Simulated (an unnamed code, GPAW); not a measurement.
## Te2Mo (model structure) sheet: optical absorption

A sheet has no bulk dielectric constant, so the results for Te2Mo (model structure) are given per area. The cell was made here by substitution or stacking, whether or not such a phase is known. The cell is first relaxed with the unnamed code.

Method: DFT, PBE, plane-wave PAW (GPAW data sets), scalar-relativistic, RPA, optical limit, in GPAW 26.7.0.

### 1. Set-up

The cell holds 3 atoms: 2 Te and 1 Mo. Cell: a = 3.594 Å, b = 3.594 Å, c = 30.959 Å, α = 90.0°, β = 90.0°, γ = 120.0°. All Se replaced by Te in a single layer of MoSe2. Vacuum lies along c. The height across the vacuum is the one that the program set for its solve, not the one typed.

### 2. Relaxation

Spectra hang on bond lengths, so the cell is first brought to its minimum.

This step: DFT, PBE, plane-wave PAW, default files, scalar-relativistic, relaxation (unnamed code).

Input file input.yaml:

```yaml
crystal:
  lattice:
    - [3.5941655863, -2.9e-09, 0.0]
    - [-1.7970827907, 3.1126387046, 0.0]
    - [0.0, 0.0, 19.30763106]
  atoms:
    - { symbol: Te, position: [0.3333333333, 0.6666666667, 0.59274755] }
    - { symbol: Te, position: [0.3333333333, 0.6666666667, 0.40734783] }
    - { symbol: Mo, position: [0.0, 0.0, 0.50004769] }
  periodic: [true, true, false]
kpoints:
  mp_grid: { grid: [7, 7, 1] }
scf:
  occupations: { method: fermi_dirac, width: 0.05 }
hamiltonian:
  xc: pbe
output:
  forces: true
  stress: true
relax:
  f_tol: 0.02
  max_steps: 50
  cell: {}
```

Run with:

```
dft run input.yaml --threads 1 --pin off --max-ram 4096MiB --backend cpu --events-out ev --progress --plain --runs-dir out
```

Numbers of over 12 decimals in the logs are rounded to 6 here.

Output:

```text
Warning: crystal.periodic: the lattice vector that does not repeat stood 0.000° off the slab's normal, 19.308 Å along it as the deck builds it. The run solves the slab on a vector along the normal, 30.959 Å long, with every atom where it was (on the deck's vector they left 15.73 Å outside them, and the widest stretch free of ions among them is 1.79 Å). A fractional position that the run reports is one of the run's ce [...]
crystal.periodic: the lattice vector that does not repeat stood 0.000° off the slab's normal, 19.308 Å along it as the deck builds it. The run solves the slab on a vector along the normal, 30.959 Å long, with every atom where it was (on the deck's vector they left 15.73 Å outside them, and the widest stretch free of ions among them is 1.79 Å). A fractional position that the run reports is one of the run's cell, which [...]
Engine: dft, aarch64-unknown-linux-gnu
Pseudopotentials: kind: paw
Pseudopotential: Te, paw, valence charge 16, recommended cutoff 420 eV (normal), Te.paw
Pseudopotential: Mo, paw, valence charge 14, recommended cutoff 420 eV (normal), Mo.paw
Functional definition: PBE
  parameter kappa = 0.804
  parameter beta = 0.066725
  exchange = pbe_x(kappa = kappa, mu = beta*pi^2/3)
  correlation = pbe_c(beta = beta)
Crystal: 3 atoms, lattice volume = 346.352 Å³
Basis set: ecut = 420 eV, 6679 PW (Γ), exchange–correlation on 50×50×432 points (8 copies of the dense FFT grid, shifted against one another)
Bands: 28, of which v1, the nominal top of the filled ones, is band 23 counted from 1 (22 counted from 0)
Symmetry: 12 space group operations
Space group: P-6m2 (ITA 187), of the structure as read, at distance tolerance 7.0e-5 Å
k-points: 8 of 49 (time reversal used)
Non-local potential: Te, projectors of the file, l = 0: 2, l = 1: 2, l = 2: 2, l = 3: 2
Non-local potential: Mo, projectors of the file, l = 0: 3, l = 1: 2, l = 2: 2, l = 3: 1
PAW form: soft (Blöchl's): semilocal exchange-correlation on the pseudo side does not see the compensation charge
PAW one-centre angular grid: Te, 590 points (default); XC on 64 Gauss nodes
PAW one-centre angular grid: Mo, 590 points (default); XC on 64 Gauss nodes
Initial density: superposition of atomic densities (neutral atoms: chi_scale 0, normalization atom), corrected by the library's trained network
Initial wavefunctions: pseudopotential atomic-orbital guess
Functional: x = pbe(κ = 0.804, μ = 0.219515), c = pbe(β = 0.066725)
SCF iter   1: F=—  HF=-18916.711341 eV  |F-HF|=—  |Δ(HF+E_count)|=         —  Δρ=2.18e-3  dr2=6.16e-3  ethr=1.77e-3  ⟨swp⟩=17.0  Hψ=1711  notcnv=0
preconditioner: auto → Resta (q_TF=auto, 1.949 Å⁻¹)  ε∞=2.4  [insulator: Δε(μ)=1.325 eV  Ē_g=7.096 eV  σ=0.050 eV  W_gap=1.00  n_scr=18 (ndim 8)  ℏωp=8.5 eV  f_vac=0.752  D(μ)=0.00/eV (n_scr^D=0)  ε∞_Penn≈2.4  vacuum switching on, ρ_ref=3.7e-3 e/Å³]
SCF iter   2: F=—  HF=-18916.718097 eV  |F-HF|=—  |Δ(HF+E_count)|=   6.76e-3  Δρ=1.18e-3  dr2=1.55e-3  ethr=1.34e-5  ⟨swp⟩=4.0  Hψ=638  notcnv=0  defer=2
SCF iter   3: F=—  HF=-18916.720622 eV  |F-HF|=—  |Δ(HF+E_count)|=   2.52e-3  Δρ=3.49e-4  dr2=1.43e-3  ethr=3.36e-6  ⟨swp⟩=4.0  Hψ=518  notcnv=0  defer=2
SCF iter   4: F=—  HF=-18916.720613 eV  |F-HF|=—  |Δ(HF+E_count)|=   9.09e-6  Δρ=2.96e-4  dr2=8.39e-4  ethr=3.10e-6  ⟨swp⟩=2.9  Hψ=327  notcnv=0  defer=2
SCF iter   5: F=—  HF=-18916.720538 eV  |F-HF|=—  |Δ(HF+E_count)|=   7.43e-5  Δρ=8.58e-5  dr2=5.86e-5  ethr=1.82e-6  ⟨swp⟩=2.1  Hψ=292  notcnv=0  defer=2
SCF iter   6: F=—  HF=-18916.720609 eV  |F-HF|=—  |Δ(HF+E_count)|=   7.02e-5  Δρ=1.42e-5  dr2=2.01e-6  ethr=1.27e-7  ⟨swp⟩=2.5  Hψ=336  notcnv=0  defer=2
SCF iter   7: F=—  HF=-18916.720609 eV  |F-HF|=—  |Δ(HF+E_count)|=   5.03e-7  Δρ=3.34e-6  dr2=1.00e-7  ethr=4.37e-9  ⟨swp⟩=3.1  Hψ=387  notcnv=0  defer=2
SCF iter   8: F=-18916.720609 eV  HF=-18916.720609 eV  |F-HF|=3.77e-9  |Δ(HF+E_count)|=   1.57e-8  Δρ=5.62e-7  dr2=1.15e-9  ethr=2.17e-10  ⟨swp⟩=6.9  Hψ=964  notcnv=0
SCF 1 converged in 8 iterations: F = -18916.720609 eV  dr2 = 1.15e-9
  greatest PAW one-centre occupation: 0.998 electrons in one spin orbital (limit 2), on the Mo atom at site 2 (counted from 0), in its partial waves of l = 0
relax step   1: F+E_penalty+E_count = -18916.72060904 eV  Δ(F+E_penalty+E_count) = +0.000e0 eV  max|allowed force component| = 5.051e-2 eV/Å  Δτ_max = 0.0000 Å  P = -0.979 N/m  Ω = 346.352 Å³  fix = [c, alpha, beta]  reactions: c -0.000 N/m  (8 SCF iters, dr2 threshold 1.00e-7 eV, accepted)
Crystal: 3 atoms, lattice volume = 336.805 Å³
Basis set: ecut = 420 eV, 6517 PW (Γ), exchange–correlation on 50×50×432 points (8 copies of the dense FFT grid, shifted against one another)
Initial density: handed on by an earlier stage of this run
Initial wavefunctions: those handed on with the density
iter 1 solved again at ethr=1.46e-5 eV; its pass at ethr=3.10e-3 eV (dr2=6.72e-3 eV) is discarded
SCF iter   1: F=—  HF=-18916.726313 eV  |F-HF|=—  |Δ(HF+E_count)|=         —  Δρ=1.21e-3  dr2=6.98e-3  ethr=1.46e-5  ⟨swp⟩=3.0  Hψ=1816  notcnv=0
preconditioner: auto → Resta (q_TF=auto, 1.958 Å⁻¹)  ε∞=2.4  [insulator: Δε(μ)=1.426 eV  Ē_g=7.142 eV  σ=0.050 eV  W_gap=1.00  n_scr=18 (ndim 8)  ℏωp=8.6 eV  f_vac=0.746  D(μ)=0.00/eV (n_scr^D=0)  ε∞_Penn≈2.4  vacuum switching on, ρ_ref=3.7e-3 e/Å³]
SCF iter   2: F=—  HF=-18916.724632 eV  |F-HF|=—  |Δ(HF+E_count)|=   1.68e-3  Δρ=5.55e-4  dr2=6.90e-4  ethr=1.46e-5  ⟨swp⟩=3.8  Hψ=460  notcnv=0
SCF iter   3: F=—  HF=-18916.724583 eV  |F-HF|=—  |Δ(HF+E_count)|=   4.83e-5  Δρ=2.13e-4  dr2=1.52e-4  ethr=1.50e-6  ⟨swp⟩=2.4  Hψ=304  notcnv=0
SCF iter   4: F=—  HF=-18916.724738 eV  |F-HF|=—  |Δ(HF+E_count)|=   1.55e-4  Δρ=2.52e-4  dr2=7.95e-4  ethr=3.30e-7  ⟨swp⟩=3.2  Hψ=395  notcnv=0
SCF iter   5: F=—  HF=-18916.724654 eV  |F-HF|=—  |Δ(HF+E_count)|=   8.40e-5  Δρ=2.04e-5  dr2=2.57e-6  ethr=3.30e-7  ⟨swp⟩=2.9  Hψ=327  notcnv=0
SCF iter   6: F=-18916.724654 eV  HF=-18916.724654 eV  |F-HF|=3.07e-8  |Δ(HF+E_count)|=   4.33e-7  Δρ=7.39e-6  dr2=1.70e-7  ethr=6.52e-10  ⟨swp⟩=5.8  Hψ=1269  notcnv=0
SCF 2 converged in 6 iterations: F = -18916.724654 eV  dr2 = 1.70e-7
relax step   2: F+E_penalty+E_count = -18916.72465424 eV  Δ(F+E_penalty+E_count) = -4.045e-3 eV  max|allowed force component| = 2.303e-1 eV/Å  Δτ_max = 0.0399 Å  P = -0.137 N/m  Ω = 336.805 Å³  energy of the carried Pulay correction = +3.956e-4 eV  fix = [c, alpha, beta]  reactions: c -0.000 N/m  (6 SCF iters, dr2 threshold 3.00e-7 eV, accepted)
Crystal: 3 atoms, lattice volume = 338.649 Å³
Basis set: ecut = 420 eV, 6541 PW (Γ), exchange–correlation on 50×50×432 points (8 copies of the dense FFT grid, shifted against one another)
iter 1 solved again at ethr=5.35e-6 eV; its pass at ethr=3.10e-3 eV (dr2=2.46e-3 eV) is discarded
SCF iter   1: F=—  HF=-18916.729693 eV  |F-HF|=—  |Δ(HF+E_count)|=         —  Δρ=7.37e-4  dr2=2.45e-3  ethr=5.35e-6  ⟨swp⟩=4.0  Hψ=1654  notcnv=0
preconditioner: auto → Resta (q_TF=auto, 1.956 Å⁻¹)  ε∞=2.4  [insulator: Δε(μ)=1.385 eV  Ē_g=7.156 eV  σ=0.050 eV  W_gap=1.00  n_scr=18 (ndim 8)  ℏωp=8.6 eV  f_vac=0.749  D(μ)=0.00/eV (n_scr^D=0)  ε∞_Penn≈2.4  vacuum switching on, ρ_ref=3.7e-3 e/Å³]
SCF iter   2: F=—  HF=-18916.729639 eV  |F-HF|=—  |Δ(HF+E_count)|=   5.43e-5  Δρ=5.86e-4  dr2=3.52e-3  ethr=5.32e-6  ⟨swp⟩=2.4  Hψ=305  notcnv=0
SCF iter   3: F=—  HF=-18916.729304 eV  |F-HF|=—  |Δ(HF+E_count)|=   3.35e-4  Δρ=3.01e-4  dr2=4.02e-4  ethr=5.32e-6  ⟨swp⟩=2.9  Hψ=298  notcnv=0
SCF iter   4: F=—  HF=-18916.729262 eV  |F-HF|=—  |Δ(HF+E_count)|=   4.21e-5  Δρ=1.04e-4  dr2=2.79e-5  ethr=8.74e-7  ⟨swp⟩=2.4  Hψ=308  notcnv=0
SCF iter   5: F=—  HF=-18916.729328 eV  |F-HF|=—  |Δ(HF+E_count)|=   6.66e-5  Δρ=1.86e-5  dr2=1.53e-6  ethr=6.07e-8  ⟨swp⟩=2.5  Hψ=343  notcnv=0
SCF iter   6: F=-18916.729328 eV  HF=-18916.729328 eV  |F-HF|=5.17e-8  |Δ(HF+E_count)|=   1.68e-7  Δρ=3.68e-6  dr2=1.09e-7  ethr=6.52e-10  ⟨swp⟩=7.2  Hψ=1019  notcnv=0
SCF 3 converged in 6 iterations: F = -18916.729328 eV  dr2 = 1.09e-7
relax step   3: F+E_penalty+E_count = -18916.72932834 eV  Δ(F+E_penalty+E_count) = -4.674e-3 eV  max|allowed force component| = 1.312e-2 eV/Å  Δτ_max = 0.0224 Å  P = +0.057 N/m  Ω = 338.649 Å³  energy of the carried Pulay correction = +3.183e-4 eV  fix = [c, alpha, beta]  reactions: c +0.000 N/m  (6 SCF iters, dr2 threshold 3.00e-7 eV, accepted)
[...]
relax step   4: F+E_penalty+E_count = -18916.72934058 eV  Δ(F+E_penalty+E_count) = -1.224e-5 eV  max|allowed force component| = 2.773e-4 eV/Å  Δτ_max = 0.0006 Å  P = +0.007 N/m  Ω = 338.816 Å³  energy of the carried Pulay correction = +3.114e-4 eV  fix = [c, alpha, beta]  reactions: c +0.000 N/m  (5 SCF iters, dr2 threshold 4.43e-9 eV, accepted)
Basis set: ecut = 420 eV, 6541 PW (Γ), exchange–correlation on 48×48×432 points (8 copies of the dense FFT grid, shifted against one another)
Initial wavefunctions: pseudopotential atomic-orbital guess (no wavefunctions were taken with the density)
iter 1 solved again at ethr=1.35e-7 eV; its pass at ethr=3.10e-3 eV (dr2=6.23e-5 eV) is discarded
SCF iter   1: F=—  HF=-18916.728944 eV  |F-HF|=—  |Δ(HF+E_count)|=         —  Δρ=1.36e-5  dr2=8.85e-8  ethr=1.35e-7  ⟨swp⟩=6.5  Hψ=2660  notcnv=0
SCF iter   2: F=—  HF=-18916.729028 eV  |F-HF|=—  |Δ(HF+E_count)|=   8.46e-5  Δρ=6.75e-6  dr2=2.90e-8  ethr=1.92e-10  ⟨swp⟩=4.9  Hψ=649  notcnv=0
SCF iter   3: F=—  HF=-18916.729028 eV  |F-HF|=—  |Δ(HF+E_count)|=   4.79e-8  Δρ=3.81e-6  dr2=1.44e-7  ethr=6.30e-11  ⟨swp⟩=3.0  Hψ=456  notcnv=0  recentre
SCF iter   4: F=—  HF=-18916.729028 eV  |F-HF|=—  |Δ(HF+E_count)|=   1.53e-8  Δρ=1.11e-6  dr2=1.22e-9  ethr=6.30e-11  ⟨swp⟩=3.1  Hψ=355  notcnv=0
SCF iter   5: F=—  HF=-18916.729028 eV  |F-HF|=—  |Δ(HF+E_count)|=   1.12e-9  Δρ=1.49e-7  dr2=4.59e-11  ethr=2.64e-12  ⟨swp⟩=3.9  Hψ=534  notcnv=0
SCF iter   6: F=-18916.729028 eV  HF=-18916.729028 eV  |F-HF|=7.28e-11  |Δ(HF+E_count)|=  6.91e-11  Δρ=2.71e-8  dr2=3.88e-12  ethr=1.00e-12  ⟨swp⟩=10.4  Hψ=1367  notcnv=0
SCF 5 converged in 6 iterations: F = -18916.729028 eV  dr2 = 3.88e-12
relax step   5: F+E_penalty+E_count = -18916.72902811 eV  Δ(F+E_penalty+E_count) = +3.125e-4 eV  max|allowed force component| = 3.298e-4 eV/Å  Δτ_max = 0.0000 Å  P = +0.007 N/m  Ω = 338.816 Å³  fix = [c, alpha, beta]  reactions: c +0.000 N/m  stress off target by 7.49e-3 N/m on what of the cell is left free  SCF on the basis re-selected at this cell (its energy is not comparable with the rows above)  (6 SCF iters)
basis re-selected at this cell: Δ(F+E_penalty+E_count) = +3.125e-4 eV, ΔP = +0.001 N/m vs the last step (what re-selecting the basis moved, of the pressure what is left beyond the Pulay correction that the steps carried, after the strain that the cell walked since its last selection, with what the two solves' SCF thresholds leave and, on support functions, any second-order correction that the steps lacked; it is no measure of the basis error at this ecutwfc). The dense FFT grid was sized anew with the basis: this SCF ran on 24×24×216 points, the steps before it on 25×25×216, so part of this shift can come from that change (see relax.cell in the input reference). [rest of the remark cut]
SCF converged after 6 iterations
Free energy (F): -18916.729028 eV
Harris-Foulkes:  -18916.729028 eV  (|F-HF|=7.28e-11)
Internal energy: -18916.729028 eV  (E = F + TS)
E sigma→0 (E₀):  -18916.729028 eV
Entropy (-TS):   -0.000000 eV (-0.000 meV/atom)
Fermi energy:    -4.319037 eV
--- Per-component energies (eV) ---
  E_band       = -1360.385897
  E_kinetic    = 802.732620
  E_local      = -106591.656609  (includes V_loc(G=0)·N_el)
  E_nonlocal   = -476.426769
  E_hartree    = 53123.652655
  E_xc         = -431.955624
  E_vxc        = -437.159053  (∫ρ·V_xc dr)
  E_paw        = -12526.920497  (= ΣΔE_a)
  E_vpaw       = -905.181272  (= ΣTr[D̂ρ^β])
  E_aug_tail   = -0.000321  (compensation charges beyond the density's cutoff)
  E_ewald      = 47183.845518
  E_smearing   = -0.000000  (= −TS)
  E_closure    = 0.000000  (closes the sum)
  Σ components = -18916.729028   (vs F -18916.729028, Δ=0.00e0)
--- Forces (eV/Å), atoms counted from 1 ---
  atom   1  Te     0.00000000    -0.00000000     0.00032979
  atom   2  Te     0.00000000    -0.00000000    -0.00032979
  atom   3  Mo    -0.00000000     0.00000000     0.00000000
  max |Σ_I F_I| component: 1.39e-17 eV/Å
--- 2D stress c σ (N/m, compression-positive) ---
        0.007485       0.000000       0.000000
        0.000000       0.007485       0.000000
        0.000000       0.000000       0.000000
  P = ½ c Tr σ = 0.0075 N/m
--- Relaxed structure (4 steps of the walk, 4 accepted, 1 SCFs on fresh bases) ---
  F+E_penalty+E_count = -18916.72902811 eV   max|allowed force component| = 3.298e-4 eV/Å   (the final SCF, on the basis selected at the relaxed cell)
  cell:  # Å, volume = 338.8155 Å³
    - [3.554848, -2.8331725918912726e-9, 0.0]
    - [-1.777424, 3.078589, 0.0]
    - [0.0, 0.0, 30.959259]
  atoms:
    - { symbol: Te, position: [0.333333, 0.666667, 0.370251] }
    - { symbol: Te, position: [0.333333, 0.666667, 0.253455] }
    - { symbol: Mo, position: [4.111937129797071e-18, 3.289549702545187e-17, 0.311853] }
```

Wall time 30 s (1 thread of Arm Neoverse V1, shared host); peak memory 0.47 GiB.

With the open boundary the program solves in a cell lengthened to 31.0 Å along the normal; volumes below are of that cell.

The steps of the relaxation:

| step | energy less that of the first step (eV) | largest force component (eV/Å) | volume (Å³) |
| --- | --- | --- | --- |
| 1 | 0.0000 | 0.0505 | 346.35 |
| 2 | -0.0040 | 0.2303 | 336.80 |
| 3 | -0.0087 | 0.0131 | 338.65 |
| 4 | -0.0087 | 0.0003 | 338.82 |
| 5* | -0.0084 | 0.0003 | 338.82 |

Relaxation steps marked * repeat the geometry before them on a plane-wave basis chosen anew for their cell, so energy and pressure can jump there.

Forces are held to the 12 operations that the run works with; a distortion that breaks them can't arise in this run.

| cell as run | before | after | change |
| --- | --- | --- | --- |
| a (Å) | 3.594 | 3.555 | -1.1 % |
| b (Å) | 3.594 | 3.555 | -1.1 % |

The atoms that moved most (Å, along periodic axes as changes of fractional coordinates times the final cell, across vacuum about the mean position):

| atom | dx | dy | dz | length |
| --- | --- | --- | --- | --- |
| Te2 | 0.000 | 0.000 | -0.018 | 0.018 |
| Te1 | 0.000 | 0.000 | 0.018 | 0.018 |

Final coordinates:

```xyz
3
Lattice="3.5548 0.0000 0.0000 -1.7774 3.0786 0.0000 0.0000 0.0000 30.9593" Properties=species:S:1:pos:R:3
Te    0.0000    2.0524   11.4627
Te    0.0000    2.0524    7.8468
Mo    0.0000    0.0000    9.6547
```

The relaxation ends with a largest force component of 3.3e-4 eV/Å.

(Part 1 of 2 ends here.)

[Machine, clock and banner lines and Python warnings are left out of the logs.]

[Logs are printed without paths, hosts, clocks, repeated set-up lines and the standing remarks that a program may print on its own settings, such as how far it seeks lower states.]

[Hosts, paths, dates, database ids (printed as entryN), source tags and the programs' standing remarks are cut or masked in the printed files.]
